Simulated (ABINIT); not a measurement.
# A GW run on Cs2SnBr6 (Fm-3m) in ABINIT, with inputs changed, part 2 of 2

Aim: change inputs of a GW run on Cs2SnBr6 (Fm-3m) and see what moves.

ABINIT 10.8.3; LDA and many-body steps on it, plane waves. Known limits of the many-body steps: not at the basis limit; exchange with frozen shells missing; no spin-orbit coupling; coarse k mesh.

So far. Step 4 (No symmetry in the self-energy): Against G0W0 in ABINIT (2×2×2 mesh, 233 bands, screening to 108.8 eV, Godby-Needs plasmon pole), the gap moves by −0.001 eV. Step 5 (Broadening of the poles): Against G0W0 in ABINIT (2×2×2 mesh, 233 bands, screening to 108.8 eV, Godby-Needs plasmon pole), the gap moves by +0.000 eV.

**6. Smaller part of the screening matrix**

Level of this step: G0W0 on LDA, plane waves, norm-conserving pseudopotentials (ABINIT).

Contents of run.abi:

```
acell 3*1.0 Angstrom
rprim 
  0.000000000000 5.413250000000 5.413250000000
  5.413250000000 0.000000000000 5.413250000000
  5.413250000000 5.413250000000 -0.000000000000
ntypat 3
znucl 55 50 35
natom 9
typat 1 1 2 3 3 3 3 3 3
xred 
  0.750000000000 0.750000000000 0.750000000000
  0.250000000000 0.250000000000 0.250000000000
  -0.000000000000 0.000000000000 0.000000000000
  0.241484632260 0.241484632260 0.758515367740
  0.758515367740 0.758515367740 0.241484632260
  0.758515367740 0.241484632260 0.241484632260
  0.241484632260 0.758515367740 0.241484632260
  0.241484632260 0.758515367740 0.758515367740
  0.758515367740 0.241484632260 0.758515367740
pp_dirpath "pseudos"
pseudos "Cs.upf, Sn.upf, Br.upf"
ecut 32
ngkpt 2 2 2
nshiftk 1
shiftk 0 0 0
kptopt 1
chksymbreak 0
istwfk *1
occopt 1
irdwfk 1
optdriver 4
nband 233
gwcalctyp 0
ecutsigx 32
symsigma 1
nkptgw 1
kptgw 
  0.0000000000 0.0000000000 0.0000000000
bdgw 
  35 39
ecuteps 2
irdscr 1
ppmodel 1
indata_prefix "in"
outdata_prefix "out"
tmpdata_prefix "tmp"
```

The run is started by

```sh
$ OMP_NUM_THREADS=1 mpirun -n 8 abinit run.abi > log
```

Log:

```text
.Version 10.8.3 of ABINIT. v10.8.2 released Aug 2026.

 Symmetries : space group Fm -3 m (#225); Bravais cF (face-center cubic)
[... echo of the input left out ...]
== DATASET  1 ==================================================================
-   mpi_nproc: 8, omp_nthreads: 1 (-1 if OMP is not activated)

--- !DatasetInfo
iteration_state: {dtset: 1, }
dimensions: {natom: 9, nkpt: 3, mband: 233, nsppol: 1, nspinor: 1, nspden: 1, mpw: 18542, }
cutoff_energies: {ecut:  32.0, pawecutdg:  -1.0, }
electrons: {nelect:   7.40000000E+01, charge:   0.00000000E+00, occopt:   1.00000000E+00, tsmear:   1.00000000E-02, }

 SIGMA: Calculation of the GW corrections

 Based on a program developped by R.W. Godby, V. Olevano, G. Onida, and L. Reining.
 Incorporated in ABINIT by V. Olevano, G.-M. Rignanese, and M. Torrent.
.Using double precision arithmetic ; gwpc =  8

[... cell and pseudopotentials left out ...]
--------------------------------------------------------------------------------

 ==== K-mesh for the wavefunctions ====
 Number of points in the irreducible wedge :     3
[... list of points left out ...]
 Together with 48 symmetry operations and time-reversal symmetry
 yields     8 points in the full Brillouin Zone.

 ==== Q-mesh for screening function ====
 Number of points in the irreducible wedge :     3
[... list of points left out ...]
 Together with 48 symmetry operations and time-reversal symmetry
 yields     8 points in the full Brillouin Zone.

 vcoul_init : cutoff-mode = AUXILIARY_FUNCTION
 q-points for optical limit:   1
     1)      0.000010    0.000020    0.000030
 setmesh: FFT mesh size selected  =    75x   75x   75
          total number of points  =       421875

 Number of electrons calculated from density =   74.0000; Expected =   74.0000
[...]
number of q-points in IBZ                           3
 number of symmetry operations                      48
 number of k-points in BZ                            8
 number of q-points in BZ                            8
 number of frequencies for dSigma/dE                 9
 frequency step for dSigma/dE [eV]                0.25
 number of omega for Sigma on real axis              0
 max omega for Sigma on real axis  [eV]           0.00
 zcut for avoiding poles [eV]                     0.10

 EPSILON^-1 parameters (SCR file):
 dimension of the eps^-1 matrix on file            869
 dimension of the eps^-1 matrix used               283
 number of plane-waves for wavefunctions         18499
 number of bands                                   233
 number of q-points in IBZ                           3
 number of frequencies                               2
 number of real frequencies                          1
 number of imag frequencies                          1

 matrix elements of self-energy operator (all in [eV])

 Perturbative Calculation

--- !SelfEnergy_ee
iteration_state: {dtset: 1, }
kpoint     : [   0.000,    0.000,    0.000, ]
spin       : 1
KS_gap     :    1.192
QP_gap     :    3.001
Delta_QP_KS:    1.810
data: !SigmaeeData |
     Band     E0 <VxcDFT>   SigX SigC(E0)      Z dSigC/dE  Sig(E)    E-E0       E
       35   0.944 -13.008 -16.449   2.617   0.805  -0.242 -13.671  -0.664   0.280
       36   0.944 -13.008 -16.449   2.617   0.805  -0.242 -13.671  -0.664   0.280
       37   0.944 -13.008 -16.449   2.617   0.805  -0.242 -13.671  -0.664   0.280
       38   2.136 -11.867  -8.563  -1.911   0.823  -0.215 -10.721   1.146   3.282
       39   5.716  -7.639  -3.262  -3.098   0.851  -0.175  -6.550   1.089   6.804

== END DATASET(S) ==============================================================
================================================================================

 -outvars: echo values of variables after computation  --------
           etotal      0.0000000000E+00
            nband         233
             nkpt           3
          spgroup         225
 [... the other variables as echoed above ...]

 Calculation completed.
```

The job ended after 6.8 s (8 MPI ranks of Arm Neoverse V2, shared host; peak memory 2.8 GiB; 53 s of CPU time).

Numbers from this step:

- G0W0 gap on the points computed: 3.002 eV
- starting gap on the mesh: 1.192 eV
- k of the valence top: 0, 0, 0
- k of the conduction bottom: 0, 0, 0
- Z at the valence top: 0.805
- Z at the conduction bottom: 0.823
- least direct G0W0 gap on the computed points: 3.002 eV

**7. Exchange cutoff**

run.abi: that of step 6 with these lines changed.

```diff
@@ -33,3 +33,3 @@
 gwcalctyp 0
-ecutsigx 32
+ecutsigx 9.6
 symsigma 1
@@ -40,3 +40,3 @@
   35 39
-ecuteps 2
+ecuteps 4
 irdscr 1
```

Log:

```text
.Version 10.8.3 of ABINIT. v10.8.2 released Aug 2026.

 Symmetries : space group Fm -3 m (#225); Bravais cF (face-center cubic)
[... echo of the input left out ...]
== DATASET  1 ==================================================================
-   mpi_nproc: 8, omp_nthreads: 1 (-1 if OMP is not activated)

--- !DatasetInfo
iteration_state: {dtset: 1, }
dimensions: {natom: 9, nkpt: 3, mband: 233, nsppol: 1, nspinor: 1, nspden: 1, mpw: 18542, }
cutoff_energies: {ecut:  32.0, pawecutdg:  -1.0, }
electrons: {nelect:   7.40000000E+01, charge:   0.00000000E+00, occopt:   1.00000000E+00, tsmear:   1.00000000E-02, }

 SIGMA: Calculation of the GW corrections

 Based on a program developped by R.W. Godby, V. Olevano, G. Onida, and L. Reining.
 Incorporated in ABINIT by V. Olevano, G.-M. Rignanese, and M. Torrent.
.Using double precision arithmetic ; gwpc =  8

[... cell and pseudopotentials left out ...]
--------------------------------------------------------------------------------

 ==== K-mesh for the wavefunctions ====
 Number of points in the irreducible wedge :     3
[... list of points left out ...]
 Together with 48 symmetry operations and time-reversal symmetry
 yields     8 points in the full Brillouin Zone.

 ==== Q-mesh for screening function ====
 Number of points in the irreducible wedge :     3
[... list of points left out ...]
 Together with 48 symmetry operations and time-reversal symmetry
 yields     8 points in the full Brillouin Zone.

 vcoul_init : cutoff-mode = AUXILIARY_FUNCTION
 q-points for optical limit:   1
     1)      0.000010    0.000020    0.000030
 setmesh: FFT mesh size selected  =    60x   60x   60
          total number of points  =       216000

 Number of electrons calculated from density =   74.0000; Expected =   74.0000
[...]
number of q-points in IBZ                           3
 number of symmetry operations                      48
 number of k-points in BZ                            8
 number of q-points in BZ                            8
 number of frequencies for dSigma/dE                 9
 frequency step for dSigma/dE [eV]                0.25
 number of omega for Sigma on real axis              0
 max omega for Sigma on real axis  [eV]           0.00
 zcut for avoiding poles [eV]                     0.10

 EPSILON^-1 parameters (SCR file):
 dimension of the eps^-1 matrix on file            869
 dimension of the eps^-1 matrix used               869
 number of plane-waves for wavefunctions         18499
 number of bands                                   233
 number of q-points in IBZ                           3
 number of frequencies                               2
 number of real frequencies                          1
 number of imag frequencies                          1

 matrix elements of self-energy operator (all in [eV])

 Perturbative Calculation

--- !SelfEnergy_ee
iteration_state: {dtset: 1, }
kpoint     : [   0.000,    0.000,    0.000, ]
spin       : 1
KS_gap     :    1.192
QP_gap     :    3.051
Delta_QP_KS:    1.860
data: !SigmaeeData |
     Band     E0 <VxcDFT>   SigX SigC(E0)      Z dSigC/dE  Sig(E)    E-E0       E
       35   0.944 -13.008 -16.446   2.599   0.799  -0.251 -13.679  -0.671   0.273
       36   0.944 -13.008 -16.446   2.599   0.799  -0.251 -13.679  -0.671   0.273
       37   0.944 -13.008 -16.446   2.599   0.799  -0.251 -13.679  -0.671   0.273
       38   2.136 -11.867  -8.556  -1.857   0.818  -0.223 -10.678   1.189   3.324
       39   5.716  -7.639  -3.259  -3.053   0.850  -0.176  -6.510   1.129   6.844

== END DATASET(S) ==============================================================
================================================================================

 -outvars: echo values of variables after computation  --------
           etotal      0.0000000000E+00
            nband         233
             nkpt           3
          spgroup         225
 [... the other variables as echoed above ...]

 Calculation completed.
```

Run time: 19 s. Hardware: 8 MPI ranks; peak memory 4.3 GiB; 2.5 min of CPU time.

Numbers from this step:

```
G0W0 gap on the points computed              : 3.051 eV
starting gap on the mesh                     : 1.192 eV
k of the valence top                         : 0, 0, 0
k of the conduction bottom                   : 0, 0, 0
Z at the valence top                         : 0.799
Z at the conduction bottom                   : 0.818
least direct G0W0 gap on the computed points : 3.051 eV
```

**8. A keyword of another program**

run.abi: that of step 7 with these lines changed.

```diff
@@ -33,3 +33,3 @@
 gwcalctyp 0
-ecutsigx 9.6
+ecutsigx 32
 symsigma 1
@@ -43,2 +43,3 @@
 ppmodel 1
+ENCUTGW 100
 indata_prefix "in"
```

Log:

```text
.Version 10.8.3 of ABINIT. v10.8.2 released Aug 2026.

 Symmetries : space group Fm -3 m (#225); Bravais cF (face-center cubic)
================================================================================
 Values of the parameters that define the memory need of the present run
     intxc =       0    ionmov =       0      iscf =       7    lmnmax =       8
     lnmax =       8     mgfft =      75  mpssoang =       4    mqgrid =    3008
     natom =       9  nloc_mem =       1    nspden =       1   nspinor =       1
    nsppol =       1      nsym =      48    n1xccc =    2501    ntypat =       3
    occopt =       1   xclevel =       1
-    mband =         233        mffmem =           1         mkmem =           1
       mpw =       18542          nfft =      421875          nkpt =           3
================================================================================
  Rough estimation (10% accuracy) of disk space for files :
================================================================================

--------------------------------------------------------------------------------
------------- Echo of variables that govern the present computation ------------
--------------------------------------------------------------------------------
 -outvars: echo values of preprocessed input variables --------
            acell      1.8897261259E+00  1.8897261259E+00  1.8897261259E+00 Bohr

             bdgw          35      39
      chksymbreak           0
             ecut      3.20000000E+01 Hartree
          ecuteps      4.00000000E+00 Hartree
         ecutsigx      3.20000000E+01 Hartree
          ecutwfn      3.20000000E+01 Hartree
-          fftalg         312
           irdscr           1
           irdwfk           1

              ixc       -1012
[...]
occ      2.000000  2.000000  2.000000  2.000000  2.000000  2.000000
                       2.000000  2.000000  2.000000  2.000000  2.000000  2.000000
                       2.000000  2.000000  2.000000  2.000000  2.000000  2.000000
                       2.000000  2.000000  2.000000  2.000000  2.000000  2.000000
[...]
0.000000  0.000000  0.000000  0.000000  0.000000  0.000000
   [... 28 further rows ...]
                       0.000000  0.000000  0.000000  0.000000  0.000000  0.000000
                       0.000000  0.000000  0.000000  0.000000  0.000000
        optdriver           4
            rprim      0.0000000000E+00  5.4132500000E+00  5.4132500000E+00
                       5.4132500000E+00  0.0000000000E+00  5.4132500000E+00
[...]
spgroup         225

             xred      7.5000000000E-01  7.5000000000E-01  7.5000000000E-01
[...]
2.4148463226E-01  7.5851536774E-01  7.5851536774E-01
                       7.5851536774E-01  2.4148463226E-01  7.5851536774E-01
            znucl       55.00000   50.00000   35.00000

================================================================================

 chkinp: Checking input parameters for consistency.

--- !ERROR
message: |
    Found token: `ENCUTGW` in the input file.
    This name is not one of the registered input variable names (see
    Action: check your input file. Perhaps you mistyped the input variable,
    or specified "img", although this was not permitted for this input variable.

--- !ERROR
message: |
    Found token: `ENCUTGW` in the input file.
    This name is not one of the registered input variable names (see
    Action: check your input file. Perhaps you mistyped the input variable,
    or specified "img", although this was not permitted for this input variable.

--- from the log ---
Found token: `ENCUTGW` in the input file.
    This name is not one of the registered input variable names (see
    Action: check your input file. Perhaps you mistyped the input variable,
    or specified "img", although this was not permitted for this input variable.
```

Run time: 0.79 s. Hardware: 8 MPI ranks; peak memory 0.05 GiB.

The run stopped with an error after 0.79 s.

The program's words: Found token: `ENCUTGW` in the input file. This name is not one of the registered input variable names (see Action: check your input file. Perhaps you mistyped the input variable, or specified "img", although this was not permitted for this input variable.

The fault put into this input: a keyword of another program.

**9. Screening cutoff above the file's**

run.abi: that of step 8 with these lines changed.

```diff
@@ -40,6 +40,5 @@
   35 39
-ecuteps 4
+ecuteps 16
 irdscr 1
 ppmodel 1
-ENCUTGW 100
 indata_prefix "in"
```

Log:

```text
.Version 10.8.3 of ABINIT. v10.8.2 released Aug 2026.

 Symmetries : space group Fm -3 m (#225); Bravais cF (face-center cubic)
[... echo of the input left out ...]
== DATASET  1 ==================================================================
-   mpi_nproc: 8, omp_nthreads: 1 (-1 if OMP is not activated)

--- !DatasetInfo
iteration_state: {dtset: 1, }
dimensions: {natom: 9, nkpt: 3, mband: 233, nsppol: 1, nspinor: 1, nspden: 1, mpw: 18542, }
cutoff_energies: {ecut:  32.0, pawecutdg:  -1.0, }
electrons: {nelect:   7.40000000E+01, charge:   0.00000000E+00, occopt:   1.00000000E+00, tsmear:   1.00000000E-02, }

 SIGMA: Calculation of the GW corrections

 Based on a program developped by R.W. Godby, V. Olevano, G. Onida, and L. Reining.
 Incorporated in ABINIT by V. Olevano, G.-M. Rignanese, and M. Torrent.
.Using double precision arithmetic ; gwpc =  8

[... cell and pseudopotentials left out ...]
--------------------------------------------------------------------------------

 ==== K-mesh for the wavefunctions ====
 Number of points in the irreducible wedge :     3
[... list of points left out ...]
 Together with 48 symmetry operations and time-reversal symmetry
 yields     8 points in the full Brillouin Zone.

 ==== Q-mesh for screening function ====
 Number of points in the irreducible wedge :     3
[... list of points left out ...]
 Together with 48 symmetry operations and time-reversal symmetry
 yields     8 points in the full Brillouin Zone.

 vcoul_init : cutoff-mode = AUXILIARY_FUNCTION
 q-points for optical limit:   1
     1)      0.000010    0.000020    0.000030
 setmesh: FFT mesh size selected  =    75x   75x   75
          total number of points  =       421875

 Number of electrons calculated from density =   74.0000; Expected =   74.0000
[...]
number of q-points in IBZ                           3
 number of symmetry operations                      48
 number of k-points in BZ                            8
 number of q-points in BZ                            8
 number of frequencies for dSigma/dE                 9
 frequency step for dSigma/dE [eV]                0.25
 number of omega for Sigma on real axis              0
 max omega for Sigma on real axis  [eV]           0.00
 zcut for avoiding poles [eV]                     0.10

 EPSILON^-1 parameters (SCR file):
 dimension of the eps^-1 matrix on file            869
 dimension of the eps^-1 matrix used               869
 number of plane-waves for wavefunctions         18499
 number of bands                                   233
 number of q-points in IBZ                           3
 number of frequencies                               2
 number of real frequencies                          1
 number of imag frequencies                          1

 matrix elements of self-energy operator (all in [eV])

 Perturbative Calculation

--- !SelfEnergy_ee
iteration_state: {dtset: 1, }
kpoint     : [   0.000,    0.000,    0.000, ]
spin       : 1
KS_gap     :    1.192
QP_gap     :    3.048
Delta_QP_KS:    1.856
data: !SigmaeeData |
     Band     E0 <VxcDFT>   SigX SigC(E0)      Z dSigC/dE  Sig(E)    E-E0       E
       35   0.944 -13.008 -16.449   2.599   0.799  -0.251 -13.681  -0.674   0.270
       36   0.944 -13.008 -16.449   2.599   0.799  -0.251 -13.681  -0.674   0.270
       37   0.944 -13.008 -16.449   2.599   0.799  -0.251 -13.681  -0.674   0.270
       38   2.136 -11.867  -8.563  -1.857   0.818  -0.223 -10.684   1.182   3.318
       39   5.716  -7.639  -3.262  -3.053   0.850  -0.176  -6.513   1.126   6.842

== END DATASET(S) ==============================================================
================================================================================

 -outvars: echo values of variables after computation  --------
           etotal      0.0000000000E+00
            nband         233
             nkpt           3
          spgroup         225
 [... the other variables as echoed above ...]

 Calculation completed.
```

Run time: 19 s. Hardware: 8 MPI ranks; peak memory 4.5 GiB; 2.5 min of CPU time.

The run ended normally, though the input holds a fault or crude settings.

The fault put into this input: screening cutoff above the file's. It printed a gap of 3.05 eV, the value of the sound run: the program fell back on what its files hold, so an unchanged gap is no proof of convergence.

**10. Side by side**

Times are wall times on 8 MPI ranks of Arm Neoverse V2, shared host, good to a factor of about two. A run's time includes the screening step that it read.

```
                                 run   mesh  bands  screening cutoff (eV)  DFT gap (eV)  gap on the mesh (eV)  direct (eV)  ε∞ used     time
                                base  2×2×2    233                  108.8         1.192                 3.048        3.048     4.19  2.3 min
      no symmetry in the self-energy  2×2×2    233                  108.8         1.192                 3.047        3.047     4.19  2.7 min
             broadening of the poles  2×2×2    233                  108.8         1.192                 3.048        3.048     4.19  2.3 min
smaller part of the screening matrix  2×2×2    233                   54.4         1.192                 3.002        3.002     4.19  2.1 min
                     exchange cutoff  2×2×2    233                  108.8         1.192                 3.051        3.051     4.19  2.3 min
```

**11. Results**

| Item | Value |
| --- | --- |
| base | 3.048 eV |
| no symmetry in the self-energy | 3.047 eV |
| broadening of the poles | 3.048 eV |
| smaller part of the screening matrix | 3.002 eV |
| exchange cutoff | 3.051 eV |
| known limits | not at the basis limit; exchange with frozen shells missing; no spin-orbit coupling; coarse k mesh |

What this shows: No symmetry in the self-energy: no change against base (keys changed: symsigma). Broadening of the poles: no change against base (keys changed: zcut). Smaller part of the screening matrix: −0.046 eV against base (keys changed: ecuteps). Exchange cutoff: +0.003 eV against base (keys changed: ecutsigx). Bands and cutoff are finite, so the gap is not at the basis limit. The miss can reach some tenths of an eV and take either sign; the mesh is an error of its own. In the G0W0 runs levels were corrected at 1 k point alone, so a gap called «on the mesh» is the least over those, and an edge elsewhere would be missed. The 2×2×2 mesh is coarse for this cell, which bears on the long-range parts of exchange and screening. The norm-conserving file of at least one element keeps a d shell over frozen s and p shells of the same row. Exchange with those shells is missing from the self-energy, an error of 0.3 to 0.9 eV in cases checked, whose sign depends on which edge lies on those atoms. The many-body steps are scalar-relativistic: spin-orbit coupling is not in them.

[Paths, hosts, dates, memory and timing lines, banners, echoed tables and standing remarks are left out of the program output.]

[Logs are printed without paths, hosts, clocks, repeated set-up lines and the standing remarks that a program may print on its own settings, such as how far it seeks lower states.]

[Runs of the session that timed out or met a known fault of the program may be left out.]

[Hosts, paths, dates, database ids (printed as entryN), source tags and the programs' standing remarks are cut or masked in the printed files.]

[G0W0 gaps are taken among the corrected bands and points alone; a level outside them can change the order at an edge.]

[Where the unnamed code stands beside ABINIT at settings called matched, ABINIT's density can come from a denser mesh and the files from another edition; pairs whose starting gaps differed by over 0.03 eV were left out, so agreement reads better than it is.]
